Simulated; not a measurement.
# Charge state −1 of P_C in Rb2PtC2 (P-3m1), part 2 of 2

One charge state (−1) of a substitutional impurity in Rb2PtC2 (P-3m1), run in a cell of 40 host atoms with 1 C taken out and 1 P put in.

Plane-wave PAW DFT, PBEsol; relaxation and single points of a defect supercell at fixed charge in a uniform background.

So far: The structure; Relaxation, PBEsol.

## (3) Single point on the relaxed structure

Level of this step: plane-wave PAW DFT, PBEsol; single point of a charged defect supercell on the structure relaxed with PBEsol.

This run also reports how far each state near the gap is spread.

Input file qm1.point/input.yaml:

```yaml
crystal:
  checkpoint: "../qm1.relax.run"
  host: checkpoint
total_charge: -1
basis:
  ecutwfc: 420
  xc_grid: 2
hamiltonian:
  xc: pbesol
kpoints:
  mp_grid: { grid: [1, 1, 1], shift: [0.25, 0.25, 0.25] }
scf:
  occupations: { method: fixed }
  max_iter: 100
output:
  forces: true
  eigenvalues: true
  charged_corrections:
    epsilon: [3.53, 3.53, 15.04]
    static_epsilon: [6.22, 6.22, 25.74]
    defect_position: [0.5, 0.5, 0.688972]
  eigenstates: { localisation: true }
  populations: true
  band_densities: [{ bands: [v1, v1] }, { bands: [c1, c1] }]
  write_density: true
  write_potential: true
  volumetric_format: npy
  elf: true
checkpoint:
  read: "../qm1.relax.run"
  write: "../qm1.point.run"
  compress: false
  write_wavefunctions: false
  write_every: 100000
```

Launch:

```sh
$ dft run input.yaml --threads 2 --pin off --max-ram 3768MiB --backend cpu --events-out ev --progress --plain --runs-dir out
```

Numbers of over 12 decimals in the logs are rounded to 6 here.

The log of the run:

```text
[...]
crystal.checkpoint: the structure is that of <dir>, a `relax` run, at its step 14: its result, under pbesol at a charge of -1 e; 40 atoms read, 0 with a starting moment; crystal.structure_sha256 for this input is
[...]
Crystal: 40 atoms, lattice volume = 1027.138 Å³
Basis set: ecut = 420 eV, 20021 PW (Γ), exchange–correlation on 144×144×144 points (8 copies of the dense FFT grid, shifted against one another)
Bands: 217, of which v1, the nominal top of the filled ones, is band 177 counted from 1 (176 counted from 0)
Symmetry: 1 space group operations
[...]
k-points: 1
[...]
Stability of the state it starts from, as read at its close in the unpolarized treatment: not read negative (Ritz values of 1 − χ₀K, real part plus size of imaginary part, from 1.1 to 1.4, by its mixing steps under no symmetry)
[...]
SCF iter   1: F=—  HF=-154975.021201 eV  |F-HF|=—  |Δ(HF+E_count)|=         —  Δρ=1.43e-6  dr2=4.69e-8  ethr=4.18e-11  ⟨swp⟩=3.0  Hψ=536  notcnv=0
[...]
SCF iter   2: F=-154975.021201 eV  HF=-154975.021201 eV  |F-HF|=6.17e-9  |Δ(HF+E_count)|=  9.60e-10  Δρ=8.31e-7  dr2=1.70e-8  ethr=1.32e-11  ⟨swp⟩=10.0  Hψ=1329  notcnv=0
SCF 1 converged in 2 iterations: F = -154975.021201 eV  dr2 = 1.70e-8
[...]
SCF converged after 2 iterations
Free energy (F): -154975.021201 eV
[...]
Internal energy: -154975.021201 eV  (E = F + TS)
E sigma→0 (E₀):  -154975.021201 eV
Fermi energy:    7.540656 eV
[...]
--- Forces (eV/Å), atoms counted from 1 ---
  atom   1  Rb     0.00018538     0.00002809     0.00056484
  atom   2  Rb    -0.00049542     0.00012585    -0.00113184
  [... 3 atoms left out ...]
  atom   6  Rb     0.00165058     0.00154192    -0.00187567
  atom   7  Rb    -0.00036224    -0.00041025    -0.00046138
  [... 9 atoms left out ...]
  atom  17  Rb    -0.00038862    -0.00021302    -0.00041821
  [... 8 atoms left out ...]
  atom  26  Rb     0.00011401    -0.00023625     0.00174308
  [... 6 atoms left out ...]
  atom  33  Pt     0.00164468    -0.00191614    -0.00650778
  [... 2 atoms left out ...]
  atom  36  Rb    -0.00083423     0.00126900     0.00073573
  atom  37  Rb     0.00137566    -0.00017658     0.00000630
  atom  38  Pt    -0.00182919    -0.00039484     0.00920349
  atom  39  C      0.00162312     0.00315171     0.01366627
  atom  40  P     -0.00006235    -0.00150697    -0.00988665
  max |Σ_I F_I| component: 8.89e-6 eV/Å
[...]
F Makov-Payne    = n/a  (the rows are of the electrons' constant alone; dft place-levels tells what screens the charge)
[...]
--- Band table (eV) ---
[...]
--- Löwdin populations: 40 sites ---
  site symbol       q [e]
     0     Rb      8.2644
     1     Rb      8.3128
  [... 3 atoms left out ...]
     5     Rb      8.2764
     6     Rb      8.2732
  [... 9 atoms left out ...]
    16     Rb      8.2888
  [... 8 atoms left out ...]
    25     Rb      8.2876
  [... 6 atoms left out ...]
    32     Pt     17.9651
  [... 2 atoms left out ...]
    35     Rb      8.2671
    36     Rb      8.2962
    37     Pt     18.1782
    38      C      5.0109
    39      P      5.2418
  spilling = 0.005757 (of n_electrons = 354.000000)
--- Band densities, each state counted as filled ---
  window                                       electrons  max residual (eV)  cut levels
  bands: [v1, v1]                               2.000000             1.4e-9           0
  bands: [c1, c1]                               2.000000             4.2e-5           0
```

Run time: 21 s. Hardware: 2 threads of Arm Neoverse V1, shared host; peak memory 1.4 GiB.

States next to the filling edge at the first k-point, on the run's own zero (eigenstates.tsv). The participation number counts the atoms that a state is spread over, of 40; bands count from 0.

| spin | band | energy (eV) | occupation | participation | largest share on | share |
| --- | --- | --- | --- | --- | --- | --- |
| both | 171 | 5.713 | 2.00 | 16.9 | Pt23 | 0.10 |
| both | 172 | 5.727 | 2.00 | 15.3 | Pt13 | 0.14 |
| both | 173 | 5.755 | 2.00 | 10.1 | Pt28 | 0.18 |
| both | 174 | 5.803 | 2.00 | 10.6 | Pt38 | 0.20 |
| both | 175 | 6.004 | 2.00 | 6.5 | Pt38 | 0.26 |
| both | 176 | 7.541 | 2.00 | 9.1 | C39 | 0.22 |
| both | 177 | 7.844 | 0.00 | 29.8 | Pt3 | 0.06 |
| both | 178 | 7.946 | 0.00 | 29.6 | Pt38 | 0.06 |
| both | 179 | 8.060 | 0.00 | 28.0 | Pt3 | 0.07 |
| both | 180 | 8.185 | 0.00 | 24.0 | Pt18 | 0.09 |
| both | 181 | 8.249 | 0.00 | 25.0 | Pt23 | 0.09 |

Under PBEsol at one point at (¼, ¼, ¼), the highest filled state is spread over 9 of 40 atoms, and the lowest empty one, 0.30 eV above it, is spread over 30 of 40 atoms.

Valence electrons by atom (Löwdin), nearest atoms first, with the excess over far atoms of the same element, which can also hold differences between inequivalent host sites (the log counts sites from 0):

| atom | distance from the centre (Å) | electrons | excess |
| --- | --- | --- | --- |
| P40 | 0.68 | 5.242 | - |
| C39 | 1.29 | 5.011 | 0.422 |
| Pt38 | 2.27 | 18.178 | 0.060 |
| Rb26 | 2.96 | 8.288 | 0.014 |
| Pt33 | 3.16 | 17.965 | -0.153 |
| Rb36 | 3.25 | 8.267 | -0.006 |
| Rb7 | 3.35 | 8.273 | 0.000 |
| Rb6 | 3.57 | 8.276 | 0.003 |

Smooth density of the highest filled band in the ac plane at fractional y = 0.500, through the centre, with atoms of Pt and C and P within 0.45 Å of it.

Values in Å⁻³, 13 rows by 16 columns, each cell a mean:
```
0.00 0.00 0.00 0.00 0.00 0.00 0.01 0.01 0.05 0.06 0.00 0.01 0.00 0.00 0.00 0.00
0.00 0.00 0.00 0.00 0.00 0.00 0.01 0.03 0.01 0.03 0.01 0.01 0.00 0.00 0.00 0.00
0.00 0.00 0.00 0.00 0.00 0.00 0.01 0.06 0.18 0.19 0.04 0.01 0.00 0.00 0.00 0.00
0.00 0.00 0.00 0.00 0.01 0.03 0.02 0.01 0.02 0.04 0.02 0.01 0.00 0.00 0.00 0.00
0.00 0.00 0.00 0.00 0.02 0.04 0.03 0.02 0.02 0.00 0.00 0.00 0.00 0.00 0.00 0.00
0.00 0.00 0.00 0.00 0.01 0.01 0.01 0.04 0.03 0.01 0.01 0.00 0.00 0.00 0.00 0.00
0.00 0.00 0.00 0.00 0.00 0.00 0.01 0.02 0.01 0.01 0.01 0.00 0.00 0.00 0.00 0.01
0.00 0.00 0.00 0.00 0.00 0.00 0.00 0.01 0.00 0.00 0.00 0.00 0.00 0.00 0.00 0.00
0.00 0.00 0.00 0.00 0.00 0.00 0.01 0.04 0.02 0.01 0.00 0.00 0.00 0.00 0.00 0.00
0.00 0.00 0.00 0.00 0.00 0.00 0.01 0.05 0.02 0.01 0.00 0.00 0.00 0.00 0.00 0.00
0.00 0.00 0.00 0.00 0.00 0.00 0.00 0.01 0.01 0.01 0.00 0.00 0.00 0.00 0.00 0.00
0.00 0.00 0.00 0.00 0.00 0.00 0.01 0.01 0.01 0.03 0.01 0.00 0.00 0.00 0.00 0.00
0.00 0.00 0.00 0.00 0.00 0.01 0.01 0.02 0.01 0.05 0.02 0.01 0.00 0.00 0.00 0.00
```
Columns run along a (10.7 Å), rows up along c (10.4 Å). Atoms in or near the plane, at fractional coordinates: Pt at (0.01, 0.00), C at (0.00, 0.31), C at (0.01, 0.19), Pt at (0.99, 0.50), C at (0.00, 0.81), C at (0.00, 0.69), Pt at (0.54, 0.99), C at (0.49, 0.29), C at (0.52, 0.17), Pt at (0.47, 0.47), C at (0.53, 0.81), P at (0.45, 0.67).

Smooth density of the lowest empty band in the ac plane at fractional y = 0.500, through the centre, with atoms of Pt and C and P within 0.45 Å of it.

Ten even steps from '0' (0.00 × 1e-2 Å⁻³) to '9' (3.80 × 1e-2 Å⁻³), each cell a mean:
```
010000000000001950000000000000
000000000000001310000000000000
000000000000001100000000000000
000000000000014820000000000000
000000000000003820000000000000
000000000000000000000000000000
000000000011100000000000000000
000000000012200000000000000000
000000000011100000000000000000
000000000000000000000000000000
000000000000000110000000000001
000000000000005821000000000001
100000000000004511100000000000
000000000000001431100000000000
000000000000000111000000000000
000000000000000331000000000000
000000000000000652000000000000
000000000000000110000000000000
000000000000000000000000000000
000000000000001210000000000000
000000000000001200000000000000
000000000000001100000000000000
000000000000002420000000000000
000000000000001530000000000000
```
Columns run along a (10.7 Å), rows up along c (10.4 Å). Atoms in or near the plane, at fractional coordinates: Pt at (0.01, 0.00), C at (0.00, 0.31), C at (0.01, 0.19), Pt at (0.99, 0.50), C at (0.00, 0.81), C at (0.00, 0.69), Pt at (0.54, 0.99), C at (0.49, 0.29), C at (0.52, 0.17), Pt at (0.47, 0.47), C at (0.53, 0.81), P at (0.45, 0.67).

Valence density in the ac plane at fractional y = 0.500, through the centre, with atoms of Pt and C and P within 0.45 Å of it. It is the smooth field of the valence electrons, not physical close to the nuclei.

Ten steps, logarithmic in the rise over the least value, from '_' (0 e/Å³) to '@' (11 e/Å³), each cell a mean:
```
@@%%**--..____________..::==##@@@@%%++::..__________..--**%%
****==::..______________..--++####**--::..__________..::==**
++==--..________________..::==++++==::..____________..::--==
**++--..________________..--==++++==--..____________..::==++
**++--::______________..::--++++++++--..____________..::==++
**++--..____________..::--==++++++==::..____________..::==**
**++--..__________..::----======--::..______________..--==**
**++--..__________..--==--..----::..________________..--==++
++==::..__________..::------==--::..________________..::==++
++==--..____________..----======--....______________..::==++
%%##==::..__________..::--==++++==::..____________..::==##%%
@@%%++::..__________..::==**%%%%**==::..__________..::++%%@@
@@%%++::..__________..::==##%%@@##++::..__________..::++##@@
**++--..____________..::--**####**==::..____________..--++**
++==::..______________..::--==++==--..______________..::--++
**++--..______________..::--==++==--..______________..::==++
**++--..______________..::==++++++--::______________..::==++
**++--::________________::==++**++==::..____________..::==**
**++==::________________..--++****==::..____________..::==**
**++==::________________..--++**++==--..______________::==++
++++--::________..______..--==++++==--..______________::--++
++++--::..______________..::==++++==::..____________..::--++
%%%%++--..______________..--++####**==::..__________..--++%%
@@@@##==::____________..::==##@@@@%%++::..__________..==##@@
```
Columns run along a (10.7 Å), rows up along c (10.4 Å). Atoms in or near the plane, at fractional coordinates: Pt at (0.01, 0.00), C at (0.00, 0.31), C at (0.01, 0.19), Pt at (0.99, 0.50), C at (0.00, 0.81), C at (0.00, 0.69), Pt at (0.54, 0.99), C at (0.49, 0.29), C at (0.52, 0.17), Pt at (0.47, 0.47), C at (0.53, 0.81), P at (0.45, 0.67).

## (4) A variation

A result that moves with a numerical setting isn't converged in it, so settings are changed against the first run's last step.

Input file qm1.try0/input.yaml:

```yaml
crystal:
  lattice:
    - [10.68232679, 6.0e-08, 0.0]
    - [-5.34116344, 9.25116634, 0.0]
    - [0.0, 0.0, 10.39360963]
  atoms:
    - { symbol: Rb, position: [0.1943602, 0.34779508, 0.13931295] }
    - { symbol: Rb, position: [0.32338611, 0.13802381, 0.35818581] }
[... 3 atom lines left out ...]
    - { symbol: Rb, position: [0.12151767, 0.31014418, 0.62112969] }
    - { symbol: Rb, position: [0.34293542, 0.18915211, 0.85412052] }
[... 4 atom lines left out ...]
    - { symbol: Rb, position: [0.33737459, 0.66137894, 0.38600682] }
[... 4 atom lines left out ...]
    - { symbol: Rb, position: [0.33814543, 0.67118454, 0.87298138] }
[... 8 atom lines left out ...]
    - { symbol: Rb, position: [0.65835779, 0.34144117, 0.64852879] }
[... 6 atom lines left out ...]
    - { symbol: Pt, position: [0.54387637, 0.5307542, -0.00968358] }
    - { symbol: C, position: [0.4916502, 0.47156223, 0.29062227] }
[... 1 atom line left out ...]
    - { symbol: Rb, position: [0.676787, 0.85033572, 0.66354755] }
    - { symbol: Rb, position: [0.85713926, 0.67866644, 0.85973838] }
    - { symbol: Pt, position: [0.46989366, 0.45357952, 0.47429247] }
    - { symbol: C, position: [0.53020583, 0.5180356, 0.80964325] }
    - { symbol: P, position: [0.44674796, 0.5139889, 0.67151324] }
  host:
    repeats: [2, 2, 2]
    atoms:
      - { symbol: Rb, position: [0.33333333, 0.66666667, 0.27499644] }
      - { symbol: Rb, position: [0.66666667, 0.33333333, 0.72500356] }
      - { symbol: Pt, position: [0.0, 0.0, 0.0] }
      - { symbol: C, position: [0.0, 0.0, 0.62256141] }
      - { symbol: C, position: [0.0, 0.0, 0.37743859] }
total_charge: -1
basis:
  ecutwfc: "25.7 Ry"
  xc_grid: 2
hamiltonian:
  xc: pbesol
kpoints:
  mp_grid: { grid: [1, 1, 1], shift: [0.25, 0.25, 0.25] }
scf:
  occupations: { method: fixed }
  max_iter: 100
output:
  forces: true
  eigenvalues: true
  charged_corrections:
    epsilon: [3.53, 3.53, 15.04]
    static_epsilon: [6.22, 6.22, 25.74]
    defect_position: [0.5, 0.5, 0.688972]
```

The log of the run:

```text
[...]
Warning: basis.ecutwfc = 349.666313 eV is below the records' recommended 420 eV, and the density's cutoff is lower with it unless basis.ecutrho_ratio is high enough to keep the records' density cutoff: compare with a run at a higher cutoff
[...]
Crystal: 40 atoms, lattice volume = 1027.138 Å³
Basis set: ecut = 349.666313 eV, 15271 PW (Γ), exchange–correlation on 144×144×128 points (8 copies of the dense FFT grid, shifted against one another)
Bands: 217, of which v1, the nominal top of the filled ones, is band 177 counted from 1 (176 counted from 0)
Symmetry: 1 space group operations
[...]
k-points: 1
[...]
SCF iter   1: F=—  HF=-154975.405196 eV  |F-HF|=—  |Δ(HF+E_count)|=         —  Δρ=1.47e-2  dr2=4.20e0  ethr=1.77e-3  ⟨swp⟩=5.0  Hψ=752  notcnv=0  defer=36
[...]
SCF iter   3: F=—  HF=-154974.507795 eV  |F-HF|=—  |Δ(HF+E_count)|=   1.09e-1  Δρ=2.29e-3  dr2=1.48e-1  ethr=1.88e-4  ⟨swp⟩=3.0  Hψ=276  notcnv=0  defer=26
automatic band count: iteration 3 solves 205 bands in place of 217: the levels show a gap, and the empty bands left out lie too high to hold charge; the band table lists the bands solved (type scf.n_extra_bands for more)
SCF iter   4: F=—  HF=-154974.478146 eV  |F-HF|=—  |Δ(HF+E_count)|=   2.96e-2  Δρ=1.04e-3  dr2=2.81e-2  ethr=4.19e-5  ⟨swp⟩=3.0  Hψ=308  notcnv=0  defer=26
[...]
SCF iter  13: F=-154974.475078 eV  HF=-154974.475078 eV  |F-HF|=5.33e-9  |Δ(HF+E_count)|=   2.12e-9  Δρ=9.37e-7  dr2=1.55e-8  ethr=2.82e-11  ⟨swp⟩=17.0  Hψ=1132  notcnv=0
SCF 1 converged in 13 iterations: F = -154974.475078 eV  dr2 = 1.55e-8
[...]
SCF converged after 13 iterations
Free energy (F): -154974.475078 eV
[...]
Internal energy: -154974.475078 eV  (E = F + TS)
E sigma→0 (E₀):  -154974.475078 eV
Fermi energy:    7.541889 eV
[...]
--- Forces (eV/Å), atoms counted from 1 ---
  atom   1  Rb    -0.00004639    -0.00007257     0.00104400
  atom   2  Rb    -0.00054881     0.00028797    -0.00076334
  [... 3 atoms left out ...]
  atom   6  Rb     0.00131881     0.00158105    -0.00243800
  atom   7  Rb    -0.00051607    -0.00047277    -0.00040505
  [... 9 atoms left out ...]
  atom  17  Rb    -0.00085818    -0.00014379    -0.00031392
  [... 8 atoms left out ...]
  atom  26  Rb     0.00053280    -0.00036091     0.00152772
  [... 6 atoms left out ...]
  atom  33  Pt     0.00106720    -0.00224344    -0.00854950
  [... 2 atoms left out ...]
  atom  36  Rb    -0.00104322     0.00180030     0.00006650
  atom  37  Rb     0.00140207    -0.00010798     0.00038550
  atom  38  Pt    -0.00091485    -0.00084119     0.00816059
  atom  39  C      0.00425497     0.00331921     0.02038085
  atom  40  P     -0.00306415    -0.00085811    -0.01147278
  max |Σ_I F_I| component: 1.44e-5 eV/Å
[...]
--- Band table (eV) ---
[...]
```

Wall time 30 s (2 threads); peak memory 1.2 GiB.

The column dr2 measures how far the density is from self-consistency, as an energy; F and HF (Harris–Foulkes) agree once it is small.

The run converged with other settings, drawn as a test and not checked for convergence; the results below rest on the first set.

What was changed: basis.ecutwfc = "25.7 Ry" (was 420).

Its energy stands 0.546 eV above that of the sound run.

From the caveats of place-levels on the PBEsol run of this state at one point at (¼, ¼, ¼), each cut to its opening words:

- charge −1: how wide its charge is, is not read beside other atoms or cores, and a band state would take no correction
- charge −1: a band-filling correction moves a carrier to the host's band edge, which changes its energy by -0.362 eV
- charge −1: its alignment with the host at atomic sites is doubtful: the mean over the far sites moves by +0.0524 eV from their farther parts to their nearer, more than [...]
- charge −1: the far atoms show a dipole or second moment of the defect's charge, for which the correction takes or leaves out 0.053 eV: further moments aren't read, and [...]
- charge −1: its displacements don't fall off away from the defect: farther atoms stand 0.098 Å off the host's places

## (5) Results

```yaml
charge: −1
total_moment: none, the run has no spin polarisation
energy_gained_in_the_first_finished_relaxation_of_this_state_as_set_up: 5.16 eV, from the randomly displaced start
largest_displacement_from_the_ideal_sites: 0.69 Å
neighbours_of_p40: C 1.68, Pt 2.20, Rb 3.09, Rb 3.18, Rb 3.24, Pt 3.45 Å
move_of_p40_off_its_site: 0.69 Å
highest_filled_state_at_the_first_k_point: spread over 9 of 40 atoms
lowest_empty_state_at_the_first_k_point: 0.30 eV above it, spread over 30 of 40 atoms
```

In words: At charge −1 the cell relaxes by 5.16 eV from its start (a figure that depends in part on that start) in its first finished relaxation; after the last one (PBEsol) atoms stand up to 0.69 Å from the ideal sites; at the first k-point the highest filled state is spread over 9 of 40 atoms and the lowest empty one lies 0.30 eV above it. place-levels (PBEsol) holds charge −1 at 0 μB, and puts (0/−1) at 1.07 eV (with band filling) above the valence top, with a gap of 1.07 eV. The energy fell by 5.164 eV from the randomly displaced start; against the sites as typed, P40 ends farthest off, by 0.69 Å, once the mean shift is taken out. P40 ends 0.68 Å from where it was put, so the defect's name tells the start alone. Under PBEsol at one point at (¼, ¼, ¼), the place-levels run that reads this state adds a band-filling term of -0.36 eV, which it does where it finds carriers beyond a band edge of the host. Filled and empty levels lie under 1 eV apart, and no spin-polarised run was made, so a triplet could lie lower. What this leaves open: one k-point off the zone centre stands for the whole zone; PBEsol makes the gap too small and tends to spread out bound carriers; spin–orbit coupling, which can matter with heavy atoms, is left out.

[Logs are printed without paths, hosts, clocks, repeated set-up lines and the standing remarks that a program may print on its own settings, such as how far it seeks lower states.]

[Hosts, paths, dates, database ids (printed as entryN), source tags and the programs' standing remarks are cut or masked in the printed files.]

[A defect's name tells the site on which it was built; relaxed atoms can leave that site.]

[For some hosts the program warned that the k-mesh of the response run may be too coarse for force constants and the static dielectric constant; such warnings are not shown here.]
